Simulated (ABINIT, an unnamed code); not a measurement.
SrCl2 (Fm-3m), treated twice.

It takes space group Fm-3m (No. 225, cubic). The conventional cell has a = 6.977 Å, b = 6.977 Å, c = 6.977 Å, α = 90.00°, β = 90.00°, γ = 90.00°. Sr has 8 Cl at 3.02 Å nearest. Nearest to Cl lie 4 Sr at 3.02 Å. Farther neighbours and most contacts between anions are not listed.

```cif
data_structure
_symmetry_space_group_name_H-M 'P 1'
_symmetry_Int_Tables_number 1
_cell_length_a 4.9333
_cell_length_b 4.9333
_cell_length_c 4.9333
_cell_angle_alpha 60.000
_cell_angle_beta 60.000
_cell_angle_gamma 60.000
_cell_volume 84.90
loop_
_atom_site_label
_atom_site_type_symbol
_atom_site_fract_x
_atom_site_fract_y
_atom_site_fract_z
_atom_site_occupancy
Sr1 Sr 0.00000 0.00000 0.00000 1
Cl2 Cl 0.25000 0.25000 0.25000 1
Cl3 Cl 0.75000 0.75000 0.75000 1
```

The cell and positions come from the Crystallography Open Database and are kept as given unless a step says otherwise.

The first (ABINIT, G0W0 on PBE, norm-conserving files, 2×2×2 mesh, 68 bands, screening to 114.3 eV, Godby-Needs plasmon pole) moved the gap on the mesh from 5.34 eV to 7.26 eV.

Question: What gap does the second give (unnamed code, G0W0 on PBE, PAW, 2×2×2 mesh, 68 bands, screening to 114.29 eV, contour deformation)?

7.22 eV, that is −0.04 eV from the first. These two treatments agree here; that need not hold for other pole counts or grids.

In the G0W0 run levels were corrected at 2 k points alone, so a gap called «on the mesh» is the least over those, and an edge elsewhere would be missed.

The 2×2×2 mesh is coarse for this cell (its supercell is 10 Å along the shortest edge). The RPA ε∞ on it, from the PBE start, is 2.87; such meshes misread the long-range screening, most where the gap is narrow.

Wall times in the study that this comes from, which may hold more runs than are used here (PBE, SrCl2, 3 atoms), all on 1 thread of Intel Xeon Platinum 8559C (Emerald Rapids), shared host:

| program | run | k-mesh | cutoff | bands | empty bands | screening cutoff | frequencies | wall time |
| --- | --- | --- | --- | --- | --- | --- | --- | --- |
| unnamed code | G0W0 | 2×2×2 | 420 eV | – | 56 | 114.3 eV | contour deformation | 1.4 s |

Each time is that of one step. Some steps read the files of earlier runs, which need not all be listed here.

[Paths, hosts, dates, memory and timing lines, banners, echoed tables and standing remarks are left out of the program output.]

[Logs are printed without paths, hosts, clocks, repeated set-up lines and the standing remarks that a program may print on its own settings, such as how far it seeks lower states.]

[Runs of the session that timed out or met a known fault of the program may be left out.]

[Hosts, paths, dates, database ids (printed as entryN), source tags and the programs' standing remarks are cut or masked in the printed files.]

[G0W0 gaps are taken among the corrected bands and points alone; a level outside them can change the order at an edge.]

[Where the unnamed code stands beside ABINIT at settings called matched, ABINIT's density can come from a denser mesh and the files from another edition; pairs whose starting gaps differed by over 0.03 eV were left out, so agreement reads better than it is.]
